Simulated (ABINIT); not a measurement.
# CaH2O2 (C2): a self-consistent loop beyond G0W0, cycle by cycle

Wanted: G0W0 and self-consistent gaps of CaH2O2 (C2), with the cost of the cycles.

Main program and level: ABINIT 10.8.3; LDA and many-body steps on it, plane waves.

This is a report of a sequence of runs, with most program output left out.

**1. The structure**

Symmetry: C2, No. 5, monoclinic system. The conventional cell has a = 6.317 Å, b = 3.591 Å, c = 5.011 Å, α = 90.00°, β = 97.25°, γ = 90.00°. Ca has 6 O at 2.38 to 2.39 Å nearest. Nearest to H lie 1 O at 0.98 Å. O has 2 H at 0.98 to 2.33 Å and 3 Ca at 2.38 to 2.39 Å nearest. Farther neighbours and most contacts between anions are not listed.

The cell and positions are those that the Materials Project relaxed with its own functionals (PBE, PBE+U or r2SCAN), kept fixed.

**2. Empty states on the mesh, 4×4×2 mesh, 53 bands**

This step: ABINIT 10.8.3; DFT, LDA, plane waves, norm-conserving pseudopotentials.

The sums over transitions need many empty states on a uniform mesh; this step solves for them.

run.abi

```
acell 3*1.0 Angstrom
rprim 
  3.158491000000 -1.795717000000 -0.000000000000
  3.158491000000 1.795717000000 -0.000000000000
  -0.632559000000 -0.000000000000 4.971124000000
ntypat 3
znucl 20 1 8
natom 5
typat 1 2 2 3 3
xred 
  0.945035000000 0.054965000000 0.000000000000
  0.146910000000 0.430865000000 0.583473000000
  0.569135000000 0.853090000000 0.416527000000
  0.254064000000 0.361237000000 0.769702000000
  0.638763000000 0.745936000000 0.230298000000
pp_dirpath "pseudos"
pseudos "Ca.upf, H.upf, O.upf"
ecut 36
ngkpt 4 4 2
nshiftk 1
shiftk 0 0 0
kptopt 1
chksymbreak 0
iscf -2
irdden 1
istwfk *1
nband 53
nbdbuf 4
tolwfr 1e-09
nstep 60
prtvol 0
indata_prefix "in"
outdata_prefix "out"
tmpdata_prefix "tmp"
```

Run with:

```sh
OMP_NUM_THREADS=1 mpirun -n 4 abinit run.abi > log
```

Wall time 19 s (4 MPI ranks of Arm Neoverse V1, shared host); peak memory 0.31 GiB; 75 s of CPU time.

Numbers from this step:

* gap: 3.933 eV
* k of the valence top: 0, 0, 0.5
* k of the conduction bottom: 0, 0, 0
* least direct gap: 3.987 eV
* k points computed: 14
* lowest point of the top converged band, above the valence top: 37.39 eV

On this mesh the gap is 3.933 eV.

The density comes from a self-consistent run that is not shown.

**3. Screening, 4×4×2 mesh, 49 bands, screening to 106.1 eV**

The RPA dielectric matrix is built and inverted for each q.

This step: RPA screening on LDA, plane waves, norm-conserving pseudopotentials.

Changes to run.abi since step 2:

```diff
@@ -23,10 +23,11 @@
 chksymbreak 0
-iscf -2
-irdden 1
 istwfk *1
-nband 53
-nbdbuf 4
-tolwfr 1e-09
-nstep 60
-prtvol 0
+occopt 1
+irdwfk 1
+optdriver 3
+nband 49
+ecuteps 3.9
+inclvkb 2
+awtr 1
+symchi 1
 indata_prefix "in"
```

It took 19 s on 4 MPI ranks; peak memory 0.82 GiB.

Numbers from this step:

| Item | Value |
| --- | --- |
| ε∞ with local fields, on this mesh, along the program's q direction | 2.601 |
| the same without local fields | 2.849 |
| plasma frequency | 24.22 eV |
| plane waves in the screening matrix | 123 |

Local fields lower ε∞ by 9 %. On a Γ-centred mesh this coarse the value itself is usually too large, while a short band sum pulls it down.

**4. G0W0**

The self-energy is evaluated for the states that the input lists, and the levels follow from it, in one-shot runs by the linearised quasiparticle equation.

This step: G0W0 on LDA, plane waves, norm-conserving pseudopotentials.

Changes to run.abi since step 3:

```diff
@@ -26,8 +26,17 @@
 irdwfk 1
-optdriver 3
+optdriver 4
 nband 49
+gwcalctyp 0
+ecutsigx 36
+symsigma 1
+nkptgw 2
+kptgw 
+  0.0000000000 0.0000000000 0.5000000000
+  0.0000000000 0.0000000000 0.0000000000
+bdgw 
+  11 14
+  11 14
 ecuteps 3.9
-inclvkb 2
-awtr 1
-symchi 1
+irdscr 1
+ppmodel 1
 indata_prefix "in"
```

Elapsed: 4.5 s, on 4 MPI ranks; peak memory 0.59 GiB; 18 s of CPU time.

Numbers from this step:

| Item | Value |
| --- | --- |
| G0W0 gap on the points computed | 6.560 eV |
| starting gap on the mesh | 3.933 eV |
| k of the valence top | 0, 0, 0.5 |
| k of the conduction bottom | 0, 0, 0 |
| Z at the valence top | 0.796 |
| Z at the conduction bottom | 0.862 |
| least direct G0W0 gap on the computed points | 6.572 eV |

The gap on the mesh goes from 3.93 eV to 6.56 eV, a correction of +2.63 eV.

**5. evGW0, cycle 1**

This step: evGW0 on LDA, plane waves, norm-conserving pseudopotentials.

Changes to run.abi since step 4:

```diff
@@ -28,12 +28,36 @@
 nband 49
-gwcalctyp 0
+gwcalctyp 10
 ecutsigx 36
 symsigma 1
-nkptgw 2
+nkptgw 14
 kptgw 
+  0.0000000000 0.0000000000 0.0000000000
+  0.2500000000 0.0000000000 0.0000000000
+  0.5000000000 0.0000000000 0.0000000000
+  0.2500000000 0.2500000000 0.0000000000
+  0.5000000000 0.2500000000 0.0000000000
+  -0.2500000000 0.2500000000 0.0000000000
+  0.5000000000 0.5000000000 0.0000000000
   0.0000000000 0.0000000000 0.5000000000
-  0.0000000000 0.0000000000 0.0000000000
+  0.2500000000 0.0000000000 0.5000000000
+  0.5000000000 0.0000000000 0.5000000000
+  0.2500000000 0.2500000000 0.5000000000
+  0.5000000000 0.2500000000 0.5000000000
+  -0.2500000000 0.2500000000 0.5000000000
+  0.5000000000 0.5000000000 0.5000000000
 bdgw 
-  11 14
-  11 14
+  7 16
+  7 16
+  7 16
+  7 16
+  7 16
+  7 16
+  7 16
+  7 16
+  7 16
+  7 16
+  7 16
+  7 16
+  7 16
+  7 16
 ecuteps 3.9
```

Run time: 55 s. Hardware: 4 MPI ranks; peak memory 1.3 GiB.

Numbers from this step:

- quasiparticle gap on the mesh: 7.084 eV
- gap of the density functional on the mesh: 3.933 eV
- k of the valence top: 0, 0, 0
- k of the conduction bottom: 0, 0, 0
- Z at the valence top: 0.797
- Z at the conduction bottom: 0.862
- least direct quasiparticle gap on the computed points: 7.084 eV

Against G0W0 in ABINIT (4×4×2 mesh, 49 bands, screening to 106.1 eV, Godby-Needs plasmon pole), the gap moves by +0.524 eV. This first cycle still uses the starting levels; it takes the full correction, at all points of the mesh, and its linearised value is 6.560 eV.

**6. evGW0, cycle 2**

The corrected levels of the last cycle go back in.

Changes to run.abi since step 5:

```diff
@@ -65,2 +65,3 @@
 ppmodel 1
+irdqps 1
 indata_prefix "in"
```

Run time: 55 s. Hardware: 4 MPI ranks; peak memory 1.3 GiB.

This step gave:

| Quantity | Value |
| --- | --- |
| quasiparticle gap on the mesh | 6.965 eV |
| gap of the density functional on the mesh | 3.933 eV |
| k of the valence top | 0, 0, 0.5 |
| k of the conduction bottom | 0, 0, 0 |
| least direct quasiparticle gap on the computed points | 6.971 eV |

Against the cycle before, the gap moves by −0.119 eV.

**7. evGW0, cycle 3**

run.abi is that of step 6.

The job ended after 55 s (4 MPI ranks; peak memory 1.3 GiB; 3.7 min of CPU time).

This step gave:

```
quasiparticle gap on the mesh                         : 6.965 eV
gap of the density functional on the mesh             : 3.933 eV
k of the valence top                                  : 0, 0, 0.5
k of the conduction bottom                            : 0, 0, 0
least direct quasiparticle gap on the computed points : 6.97 eV
```

Against the cycle before, the gap moves by +0.000 eV.

**8. Screening, 4×4×2 mesh, 49 bands, screening to 106.1 eV**

This step: RPA screening on LDA, plane waves, norm-conserving pseudopotentials.

run.abi

```
acell 3*1.0 Angstrom
rprim 
  3.158491000000 -1.795717000000 -0.000000000000
  3.158491000000 1.795717000000 -0.000000000000
  -0.632559000000 -0.000000000000 4.971124000000
ntypat 3
znucl 20 1 8
natom 5
typat 1 2 2 3 3
xred 
  0.945035000000 0.054965000000 0.000000000000
  0.146910000000 0.430865000000 0.583473000000
  0.569135000000 0.853090000000 0.416527000000
  0.254064000000 0.361237000000 0.769702000000
  0.638763000000 0.745936000000 0.230298000000
pp_dirpath "pseudos"
pseudos "Ca.upf, H.upf, O.upf"
ecut 36
ngkpt 4 4 2
nshiftk 1
shiftk 0 0 0
kptopt 1
chksymbreak 0
istwfk *1
occopt 1
irdwfk 1
optdriver 3
nband 49
ecuteps 3.9
inclvkb 2
awtr 1
symchi 1
gwcalctyp 10
mbpt_sciss 3.779 eV
nqptdm 1
qptdm 
  0 0 0
indata_prefix "in"
outdata_prefix "out"
tmpdata_prefix "tmp"
```

Wall time 6.5 s (4 MPI ranks); peak memory 0.81 GiB.

Numbers from this step:

```
ε∞ with local fields, on this mesh, along the program's q direction : 2.195
the same without local fields                                       : 2.366
plasma frequency                                                    : 24.22 eV
plane waves in the screening matrix                                 : 123
```

This screening uses the functional's bands under a rigid shift, the mean opening of the cycle before.

**9. Screening, 4×4×2 mesh, 49 bands, screening to 106.1 eV**

This step: RPA screening on LDA from quasiparticle energies, plane waves, norm-conserving pseudopotentials.

Changes to run.abi since step 8:

```diff
@@ -32,7 +32,19 @@
 symchi 1
+irdqps 1
 gwcalctyp 10
-mbpt_sciss 3.779 eV
-nqptdm 1
+nqptdm 13
 qptdm 
-  0 0 0
+  0.2500000000 0.0000000000 0.0000000000
+  0.5000000000 0.0000000000 0.0000000000
+  0.2500000000 0.2500000000 0.0000000000
+  0.5000000000 0.2500000000 0.0000000000
+  -0.2500000000 0.2500000000 0.0000000000
+  0.5000000000 0.5000000000 0.0000000000
+  0.0000000000 0.0000000000 0.5000000000
+  0.2500000000 0.0000000000 0.5000000000
+  0.5000000000 0.0000000000 0.5000000000
+  0.2500000000 0.2500000000 0.5000000000
+  0.5000000000 0.2500000000 0.5000000000
+  -0.2500000000 0.2500000000 0.5000000000
+  0.5000000000 0.5000000000 0.5000000000
 indata_prefix "in"
```

mrgscr.stdin

```
2
merged
q0_SCR
out_SCR
1
```

Run with:

```sh
OMP_NUM_THREADS=1 mpirun -n 4 abinit run.abi > log; mrgscr < mrgscr.stdin
```

The job ended after 15 s (4 MPI ranks; peak memory 0.72 GiB; 62 s of CPU time).

This step gave:

| Quantity | Value |
| --- | --- |
| plasma frequency | 24.22 eV |
| plane waves in the screening matrix | 123 |

This screening reads the quasiparticle levels of the cycle before.

**10. evGW, cycle 1**

This step: evGW on LDA, plane waves, norm-conserving pseudopotentials.

Changes to run.abi since step 9:

```diff
@@ -26,12 +26,10 @@
 irdwfk 1
-optdriver 3
+optdriver 4
 nband 49
-ecuteps 3.9
-inclvkb 2
-awtr 1
-symchi 1
-irdqps 1
 gwcalctyp 10
-nqptdm 13
-qptdm 
+ecutsigx 36
+symsigma 1
+nkptgw 14
+kptgw 
+  0.0000000000 0.0000000000 0.0000000000
   0.2500000000 0.0000000000 0.0000000000
@@ -49,2 +47,21 @@
   0.5000000000 0.5000000000 0.5000000000
+bdgw 
+  7 16
+  7 16
+  7 16
+  7 16
+  7 16
+  7 16
+  7 16
+  7 16
+  7 16
+  7 16
+  7 16
+  7 16
+  7 16
+  7 16
+ecuteps 3.9
+irdscr 1
+ppmodel 1
+irdqps 1
 indata_prefix "in"
```

Run with:

```sh
OMP_NUM_THREADS=1 mpirun -n 4 abinit run.abi > log
```

Wall time 55 s (4 MPI ranks); peak memory 1.3 GiB; 3.6 min of CPU time.

Numbers from this step:

| Quantity | Value |
| --- | --- |
| quasiparticle gap on the mesh | 7.633 eV |
| gap of the density functional on the mesh | 3.933 eV |
| k of the valence top | 0, 0, 0 |
| k of the conduction bottom | 0, 0, 0 |
| least direct quasiparticle gap on the computed points | 7.633 eV |

Against G0W0 in ABINIT (4×4×2 mesh, 49 bands, screening to 106.1 eV, Godby-Needs plasmon pole), the gap moves by +1.073 eV.

**11. Screening, 4×4×2 mesh, 49 bands, screening to 106.1 eV**

This step: RPA screening on LDA, plane waves, norm-conserving pseudopotentials.

run.abi

```
acell 3*1.0 Angstrom
rprim 
  3.158491000000 -1.795717000000 -0.000000000000
  3.158491000000 1.795717000000 -0.000000000000
  -0.632559000000 -0.000000000000 4.971124000000
ntypat 3
znucl 20 1 8
natom 5
typat 1 2 2 3 3
xred 
  0.945035000000 0.054965000000 0.000000000000
  0.146910000000 0.430865000000 0.583473000000
  0.569135000000 0.853090000000 0.416527000000
  0.254064000000 0.361237000000 0.769702000000
  0.638763000000 0.745936000000 0.230298000000
pp_dirpath "pseudos"
pseudos "Ca.upf, H.upf, O.upf"
ecut 36
ngkpt 4 4 2
nshiftk 1
shiftk 0 0 0
kptopt 1
chksymbreak 0
istwfk *1
occopt 1
irdwfk 1
optdriver 3
nband 49
ecuteps 3.9
inclvkb 2
awtr 1
symchi 1
gwcalctyp 10
mbpt_sciss 4.491 eV
nqptdm 1
qptdm 
  0 0 0
indata_prefix "in"
outdata_prefix "out"
tmpdata_prefix "tmp"
```

It took 6.4 s on 4 MPI ranks; peak memory 0.81 GiB.

Numbers from this step:

```yaml
eps_infinity_with_local_fields_on_this_mesh_along_the_program_s_q_direction: 2.144
the_same_without_local_fields: 2.305
plasma_frequency: 24.22 eV
plane_waves_in_the_screening_matrix: 123
```

This screening uses the functional's bands under a rigid shift, the mean opening of the cycle before.

**12. Screening, 4×4×2 mesh, 49 bands, screening to 106.1 eV**

This step: RPA screening on LDA from quasiparticle energies, plane waves, norm-conserving pseudopotentials.

Changes to run.abi since step 11:

```diff
@@ -32,7 +32,19 @@
 symchi 1
+irdqps 1
 gwcalctyp 10
-mbpt_sciss 4.491 eV
-nqptdm 1
+nqptdm 13
 qptdm 
-  0 0 0
+  0.2500000000 0.0000000000 0.0000000000
+  0.5000000000 0.0000000000 0.0000000000
+  0.2500000000 0.2500000000 0.0000000000
+  0.5000000000 0.2500000000 0.0000000000
+  -0.2500000000 0.2500000000 0.0000000000
+  0.5000000000 0.5000000000 0.0000000000
+  0.0000000000 0.0000000000 0.5000000000
+  0.2500000000 0.0000000000 0.5000000000
+  0.5000000000 0.0000000000 0.5000000000
+  0.2500000000 0.2500000000 0.5000000000
+  0.5000000000 0.2500000000 0.5000000000
+  -0.2500000000 0.2500000000 0.5000000000
+  0.5000000000 0.5000000000 0.5000000000
 indata_prefix "in"
```

mrgscr.stdin is that of step 9.

Run with:

```sh
OMP_NUM_THREADS=1 mpirun -n 4 abinit run.abi > log; mrgscr < mrgscr.stdin
```

The job ended after 15 s (4 MPI ranks; peak memory 0.72 GiB).

Numbers from this step:

| Quantity | Value |
| --- | --- |
| plasma frequency | 24.22 eV |
| plane waves in the screening matrix | 123 |

This screening reads the quasiparticle levels of the cycle before.

**13. evGW, cycle 2**

This step: evGW on LDA, plane waves, norm-conserving pseudopotentials.

Changes to run.abi since step 12:

```diff
@@ -26,12 +26,10 @@
 irdwfk 1
-optdriver 3
+optdriver 4
 nband 49
-ecuteps 3.9
-inclvkb 2
-awtr 1
-symchi 1
-irdqps 1
 gwcalctyp 10
-nqptdm 13
-qptdm 
+ecutsigx 36
+symsigma 1
+nkptgw 14
+kptgw 
+  0.0000000000 0.0000000000 0.0000000000
   0.2500000000 0.0000000000 0.0000000000
@@ -49,2 +47,21 @@
   0.5000000000 0.5000000000 0.5000000000
+bdgw 
+  7 16
+  7 16
+  7 16
+  7 16
+  7 16
+  7 16
+  7 16
+  7 16
+  7 16
+  7 16
+  7 16
+  7 16
+  7 16
+  7 16
+ecuteps 3.9
+irdscr 1
+ppmodel 1
+irdqps 1
 indata_prefix "in"
```

Run with:

```sh
OMP_NUM_THREADS=1 mpirun -n 4 abinit run.abi > log
```

It took 55 s on 4 MPI ranks; peak memory 1.3 GiB; 3.6 min of CPU time.

This step gave:

```yaml
quasiparticle_gap_on_the_mesh: 7.713 eV
gap_of_the_density_functional_on_the_mesh: 3.933 eV
k_of_the_valence_top: 0, 0, 0
k_of_the_conduction_bottom: 0, 0, 0
least_direct_quasiparticle_gap_on_the_computed_points: 7.713 eV
```

Against the cycle before, the gap moves by +0.080 eV.

**14. Screening, 4×4×2 mesh, 49 bands, screening to 106.1 eV**

This step: RPA screening on LDA, plane waves, norm-conserving pseudopotentials.

run.abi

```
acell 3*1.0 Angstrom
rprim 
  3.158491000000 -1.795717000000 -0.000000000000
  3.158491000000 1.795717000000 -0.000000000000
  -0.632559000000 -0.000000000000 4.971124000000
ntypat 3
znucl 20 1 8
natom 5
typat 1 2 2 3 3
xred 
  0.945035000000 0.054965000000 0.000000000000
  0.146910000000 0.430865000000 0.583473000000
  0.569135000000 0.853090000000 0.416527000000
  0.254064000000 0.361237000000 0.769702000000
  0.638763000000 0.745936000000 0.230298000000
pp_dirpath "pseudos"
pseudos "Ca.upf, H.upf, O.upf"
ecut 36
ngkpt 4 4 2
nshiftk 1
shiftk 0 0 0
kptopt 1
chksymbreak 0
istwfk *1
occopt 1
irdwfk 1
optdriver 3
nband 49
ecuteps 3.9
inclvkb 2
awtr 1
symchi 1
gwcalctyp 10
mbpt_sciss 4.574 eV
nqptdm 1
qptdm 
  0 0 0
indata_prefix "in"
outdata_prefix "out"
tmpdata_prefix "tmp"
```

Elapsed: 6.4 s, on 4 MPI ranks; peak memory 0.81 GiB.

Numbers from this step:

| Property | Result |
| --- | --- |
| ε∞ with local fields, on this mesh, along the program's q direction | 2.138 |
| the same without local fields | 2.298 |
| plasma frequency | 24.22 eV |
| plane waves in the screening matrix | 123 |

This screening uses the functional's bands under a rigid shift, the mean opening of the cycle before.

**15. Screening, 4×4×2 mesh, 49 bands, screening to 106.1 eV**

This step: RPA screening on LDA from quasiparticle energies, plane waves, norm-conserving pseudopotentials.

Changes to run.abi since step 14:

```diff
@@ -32,7 +32,19 @@
 symchi 1
+irdqps 1
 gwcalctyp 10
-mbpt_sciss 4.574 eV
-nqptdm 1
+nqptdm 13
 qptdm 
-  0 0 0
+  0.2500000000 0.0000000000 0.0000000000
+  0.5000000000 0.0000000000 0.0000000000
+  0.2500000000 0.2500000000 0.0000000000
+  0.5000000000 0.2500000000 0.0000000000
+  -0.2500000000 0.2500000000 0.0000000000
+  0.5000000000 0.5000000000 0.0000000000
+  0.0000000000 0.0000000000 0.5000000000
+  0.2500000000 0.0000000000 0.5000000000
+  0.5000000000 0.0000000000 0.5000000000
+  0.2500000000 0.2500000000 0.5000000000
+  0.5000000000 0.2500000000 0.5000000000
+  -0.2500000000 0.2500000000 0.5000000000
+  0.5000000000 0.5000000000 0.5000000000
 indata_prefix "in"
```

mrgscr.stdin is that of step 12.

Run with:

```sh
OMP_NUM_THREADS=1 mpirun -n 4 abinit run.abi > log; mrgscr < mrgscr.stdin
```

Elapsed: 16 s, on 4 MPI ranks; peak memory 0.72 GiB; 62 s of CPU time.

This step gave:

```yaml
plasma_frequency: 24.22 eV
plane_waves_in_the_screening_matrix: 123
```

This screening reads the quasiparticle levels of the cycle before.

(Continued in part 2 of 2.)

[Paths, hosts, dates, memory and timing lines, banners, echoed tables and standing remarks are left out of the program output.]

[Logs are printed without paths, hosts, clocks, repeated set-up lines and the standing remarks that a program may print on its own settings, such as how far it seeks lower states.]

[Runs of the session that timed out or met a known fault of the program may be left out.]

[Hosts, paths, dates, database ids (printed as entryN), source tags and the programs' standing remarks are cut or masked in the printed files.]

[G0W0 gaps are taken among the corrected bands and points alone; a level outside them can change the order at an edge.]

[Where the unnamed code stands beside ABINIT at settings called matched, ABINIT's density can come from a denser mesh and the files from another edition; pairs whose starting gaps differed by over 0.03 eV were left out, so agreement reads better than it is.]
